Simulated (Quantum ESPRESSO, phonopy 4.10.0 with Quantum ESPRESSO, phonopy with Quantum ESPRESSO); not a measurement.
# PmS (Fm-3m): two roads to the force constants, part 4 of 4

Aim: phonons of PmS (Fm-3m) by perturbation theory and by displaced supercells.

Quantum ESPRESSO 7.5; DFT PBE, scalar-relativistic, plane waves, PseudoDojo norm-conserving, 4f in core pseudopotentials.

So far. Step 8 (Sums over the zone): At 300 K the heat capacity has reached 93 % of the Dulong-Petit value. Step 9 (Modes with the sum rule): The rule moves no optical mode by more than 0.1 cm⁻¹. The relaxed cell has a = 5.696 Å (conventional setting).

### 14. From forces to phonons

Forces over shifts give the constants, and symmetry fills in the rest; only wavevectors that fit the supercell are exact.

This step: DFT PBE, scalar-relativistic, plane waves, PseudoDojo norm-conserving, 4f in core pseudopotentials (phonopy 4.10.0 with Quantum ESPRESSO 7.5).

File phonons.py:

```python
import numpy as np
from ase.io import read
from phonopy import Phonopy
from phonopy.structure.atoms import PhonopyAtoms

cell = PhonopyAtoms(symbols=['Pm', 'S'],
                    cell=[[-2.84804051, 0.0, 2.84804051], [0.0, 2.84804051, 2.84804051], [-2.84804051, 2.84804051, 0.0]],
                    scaled_positions=[[0.0, 0.0, 0.0], [0.5, 0.5, 0.5]])
ph = Phonopy(cell, supercell_matrix=np.diag([2, 2, 2]), primitive_matrix=np.eye(3))
ph.generate_displacements(distance=0.02)
n = len(ph.supercells_with_displacements)
print('displaced supercells:', n, 'of', len(ph.supercell), 'atoms')
forces = np.array([read(f'disp-{i + 1:03d}.out', format='espresso-out').get_forces() for i in range(n)])
ph.forces = forces - forces.mean(axis=1, keepdims=True)
ph.produce_force_constants()
ph.symmetrize_force_constants()
ph.run_mesh([2, 2, 2], is_gamma_center=True)
m = ph.get_mesh_dict()
for q, w, f in zip(m['qpoints'], m['weights'], m['frequencies']):
    print('q', np.round(q, 4), 'weight', w, 'THz', np.round(f, 3))
ph.run_mesh([15, 15, 15], is_gamma_center=True)
ph.run_thermal_properties(temperatures=[100, 300, 600, 900], cutoff_frequency=0.05)
for t, F, S, C in zip(*ph.thermal_properties.thermal_properties):
    print(f'T {t:.0f} K  F {F:.3f} kJ/mol  S {S:.3f} J/K/mol  Cv {C:.3f} J/K/mol')
```

Launch:

```console
> python phonons.py
```

The log of the run:

```text
<dir> DeprecationWarning: get_mesh_dict() is deprecated. Use the mesh property to access the Mesh result object; its qpoints, weights, frequencies, eigenvectors, and group_velocities attributes replace the dict keys.
  m = ph.get_mesh_dict()
displaced supercells: 2 of 16 atoms
q [0. 0. 0.] weight 1 THz [-0.    -0.     0.     7.756  7.756  7.756]
q [-0.5  0.   0. ] weight 4 THz [1.864 3.043 3.043 7.748 7.748 8.125]
q [-0.5 -0.5  0. ] weight 3 THz [2.315 2.315 2.436 7.648 7.648 7.771]
T 100 K  F 4.978 kJ/mol  S 26.770 J/K/mol  Cv 31.024 J/K/mol
T 300 K  F -5.332 kJ/mol  S 71.106 J/K/mol  Cv 46.582 J/K/mol
T 600 K  F -32.192 kJ/mol  S 104.411 J/K/mol  Cv 49.011 J/K/mol
T 900 K  F -66.710 kJ/mol  S 124.393 J/K/mol  Cv 49.490 J/K/mol
```

Read from the output:

```yaml
mean_frequency: 169.4 cm⁻¹
logarithmic_mean_frequency: 141 cm⁻¹
lowest_frequency_on_the_path: 0 cm⁻¹
lowest_mode_on_the_q_mesh_acoustic_ones_at_the_zone_centre_apart: 62.19 cm⁻¹
zero_point_energy_per_atom: 31.5 meV
heat_capacity_at_300_k: 23.30 J/(mol atoms K)
vibrational_entropy_at_300_k: 35.58 J/(mol atoms K)
```

No LO-TO term; unit eigenvectors of the mass-weighted matrix. The modes at Γ (shares of kinetic energy by element, %):

```
mode  frequency (cm⁻¹)  symmetry  Pm %  S %
   1               0.0       T1u    82   18
   2               0.0       T1u    82   18
   3               0.0       T1u    82   18
   4             258.7       T1u    18   82
   5             258.7       T1u    18   82
   6             258.7       T1u    18   82
```

Frequencies (cm⁻¹) at each irreducible wavevector; negative means imaginary. Frequencies by wavevector:

```
q (fractions)  star  mode 1  mode 2  mode 3  mode 4  mode 5  mode 6
        0 0 0     1       0       0       0   258.7   258.7   258.7
     -0.5 0 0     4   62.19   101.5   101.5   258.4   258.4     271
  -0.5 -0.5 0     3   77.21   77.21   81.27   255.1   255.1   259.2
```

Phonopy, no LO-TO term. Phonon branches along the path, in cm⁻¹:

```
    point  branch 1  branch 2  branch 3  branch 4  branch 5  branch 6
        Γ         0         0         0       259       259       259
  halfway        48        48       103       249       262       262
        X        77        77        81       255       255       259
  halfway        79        80        83       255       256       261
        U        73        86        96       253       257       264
jump to K        73        86        96       253       257       264
  halfway        42        78        98       252       259       267
        Γ         0         0         0       259       259       259
  halfway        53        74        74       258       258       263
        L        62       102       102       258       258       271
  halfway        70        89       104       254       261       266
        W        73        73       108       248       263       263
  halfway        75        78        94       252       259       262
        X        77        77        81       255       255       259
```

The phonon branches as a text plot (rows in cm⁻¹):

```
    265 |  *******     **************     **********************
    254 |*************************************************  *****
    243 |                                                 **
    231 |
    220 |
    209 |
    198 |
    186 |
    175 |
    164 |
    152 |
    141 |
    130 |
    119 |
    107 |      ***        ******                   **********
     96 |     *   *      *      *              *******       *
     85 |    *     ************* *           **       **      ***
     73 |         ***** ****    ***         *        ************
     62 |   *    *          **    **       * ********
     51 |  *   **             **   *      ***
     40 |     *                 **  *    **
     28 | * **                    ***   **
     17 |  *                        *** *
      6 |**                          ***
         Γ           X  U|K            Γ         L        W     X
```

The phonon density of states has structure finer than the step of the table below, so its rows give means over 10 cm⁻¹, whole bins alone (the curve runs from -10 to 289 cm⁻¹). Peaks (cm⁻¹: height): Pm 70.9: 0.0522, 85.9: 0.0597, 102.8: 0.0765, 260.8: 0.016; S 260.8: 0.201.

Phonopy on the run's constants, 17x17x17 mesh, Gaussian sigma 2.1 cm-1. Phonon density of states against wavenumber; means over each step; values in 1/cm⁻¹/cell:

```
wavenumber (cm⁻¹)       Pm        S
                0   4.9e-5   1.1e-5
               10   3.2e-4   6.7e-5
               20  0.00150   3.0e-4
               30  0.00352   6.3e-4
               40  0.00778  0.00119
               50   0.0150  0.00187
               60   0.0331  0.00279
               70   0.0494  0.00426
               80   0.0468  0.00369
               90   0.0458  0.00210
              100   0.0579  0.00125
              110   0.0205   1.9e-4
              120   1.2e-5        0
              130        0        0
              140        0        0
              150        0        0
              160        0        0
              170        0        0
              180        0        0
              190        0        0
              200        0        0
              210        0        0
              220        0        0
              230        0        0
              240   5.1e-6   3.8e-4
              250  0.00242   0.0705
              260   0.0124    0.163
              270  0.00353   0.0470
              280   2.4e-6   1.1e-4
```

Harmonic thermodynamic functions per atom, summed over the density of states scaled to three modes an atom; melting is ignored. Thermodynamic functions:

```
T (K)  F_vib (meV/atom)  S (J/mol-atom/K)  C_V (J/mol-atom/K)
    0              31.5                 0                   0
   50             30.63             5.158               8.586
  100             25.79              13.4               15.52
  200              4.71             26.45               21.53
  300            -27.69             35.58                23.3
  400            -68.24             42.39               23.99
  500            -115.1             47.78               24.32
  600              -167             52.23               24.51
  700            -223.1             56.02               24.62
  800            -282.9             59.31                24.7
  900            -345.9             62.23               24.75
 1000            -411.8             64.84               24.79
```

The path and the densities of states were interpolated afterwards from the same force constants.

### 15. The two compared: QE ph.x and QE displaced cells

Numbers from this step:

| Item | Value |
| --- | --- |
| root-mean-square difference | 0.03 cm⁻¹ |
| largest difference | 0.09 cm⁻¹ |
| root-mean-square difference on the path | 0 cm⁻¹ |
| largest difference on the path | 0.1 cm⁻¹ |

The two runs side by side. Further quantities:

```
                 quantity  QE ph.x  QE displaced cells
CPU time (s, shared host)     1100                1900
```

The interpolated bands of the two lie on top of each other.

At the solved wavevectors the largest difference (acoustic modes at Γ apart) is 0.03 % of the highest mode.

### 16. What came out

| Item | Value |
| --- | --- |
| space group after relaxation | Fm-3m |
| volume per atom | 23.1 Å³ |
| highest optical zone-centre mode (no LO-TO term) | 258.7 cm⁻¹ |
| q mesh | 2×2×2 |
| lowest mode on the q mesh (acoustic ones at the zone centre apart) | 62.1 cm⁻¹ |
| zero-point energy per atom | 31.8 meV |
| heat capacity at 300 K | 23.3 J/(mol atoms K) |
| vibrational entropy at 300 K | 35.3 J/(mol atoms K) |
| imaginary modes on the q mesh | none |

QE ph.x and QE displaced cells agree to 0.09 cm⁻¹ (0.03 % of the highest mode compared) on all solved modes but the acoustic ones at Γ, without the LO-TO term. PmS (Fm-3m) is dynamically stable on the 2×2×2 mesh; its spectrum reaches 271 cm⁻¹. At the PBE level the optical modes of PmS (Fm-3m) at the zone centre lie at 259 cm⁻¹. The spectrum has a gap from 109 to 248 cm⁻¹. These are harmonic frequencies at zero temperature: anharmonic shifts and linewidths and thermal expansion are left out. Spin-orbit coupling is left out, which can matter for the heavy elements here. In a metal the frequencies hang on the k mesh and the smearing, most of all near Kohn anomalies. The runs are without spin polarisation, although the cell has an odd electron count or an open d or f shell, so a magnetic state was not tested. The 4f electrons are frozen in the core as for a trivalent ion, so their moments and any magnetic order are left out. The relaxation ran at 44 Ry, under the 57 Ry recommended for these files; the stress of so short a basis can leave the cell about one per cent too small. The q mesh stands for a supercell only 8.1 Å across, so branches between the solved wavevectors are rough. The structure comes from a database and need not be the phase that is stable at ambient conditions.

Wall times in the study that this comes from, which may hold more runs than are used here (PBE, PmS, cutoff 44 Ry), on shared hosts:

| program | run | atoms | k-mesh | q-mesh | supercell | hardware | runs | wall time |
| --- | --- | --- | --- | --- | --- | --- | --- | --- |
| Quantum ESPRESSO's pw.x | SCF | 2 | 6×6×6 | – | – | 4 MPI ranks of Intel Xeon Platinum 8488C (Sapphire Rapids) | 1 | 2.6 s |
| Quantum ESPRESSO's pw.x | cell relaxation | 2 | 10×10×10 | – | – | 4 MPI ranks of Intel Xeon Platinum 8488C (Sapphire Rapids) | 1 | 14 s |
| Quantum ESPRESSO's pw.x | SCF | 2 | 10×10×10 | – | – | 4 MPI ranks of Intel Xeon Platinum 8488C (Sapphire Rapids) | 1 | 5.8 s |
| Quantum ESPRESSO's ph.x | phonons by linear response | 2 | 10×10×10 | 2×2×2 | – | 4 MPI ranks of Intel Xeon Platinum 8488C (Sapphire Rapids) | 1 | 4.3 min |
| Quantum ESPRESSO's q2r.x | real-space force constants | 2 | 10×10×10 | 2×2×2 | – | 1 thread of Intel Xeon Platinum 8488C (Sapphire Rapids) | 1 | 0.63 s |
| Quantum ESPRESSO's matdyn.x | phonon dispersion | 2 | 10×10×10 | 2×2×2 | – | 1 thread of Intel Xeon Platinum 8488C (Sapphire Rapids) | 2 | 0.61 to 0.63 s each |
| Quantum ESPRESSO's matdyn.x | phonon density of states | 2 | 10×10×10 | 2×2×2 | – | 1 thread of Intel Xeon Platinum 8488C (Sapphire Rapids) | 1 | 2.5 s |
| Quantum ESPRESSO's dynmat.x | zone-centre modes, IR and Raman | 2 | 10×10×10 | – | – | 1 thread of Intel Xeon Platinum 8488C (Sapphire Rapids) | 1 | 0.6 s |
| Quantum ESPRESSO's pw.x | SCF | 16 in the unit cell | 5×5×5 | – | 2×2×2 | 1 thread of Intel Xeon Platinum 8488C (Sapphire Rapids) | 2 | 16 to 17 min each |

Each time is that of one step. Some steps read the files of earlier runs, which need not all be listed here.

[Host names and launcher messages were left out of these logs when they were recorded.]

[Logs are printed without paths, hosts, clocks, repeated set-up lines and the standing remarks that a program may print on its own settings, such as how far it seeks lower states.]

[Hosts, paths, dates, database ids (printed as entryN), source tags and the programs' standing remarks are cut or masked in the printed files.]
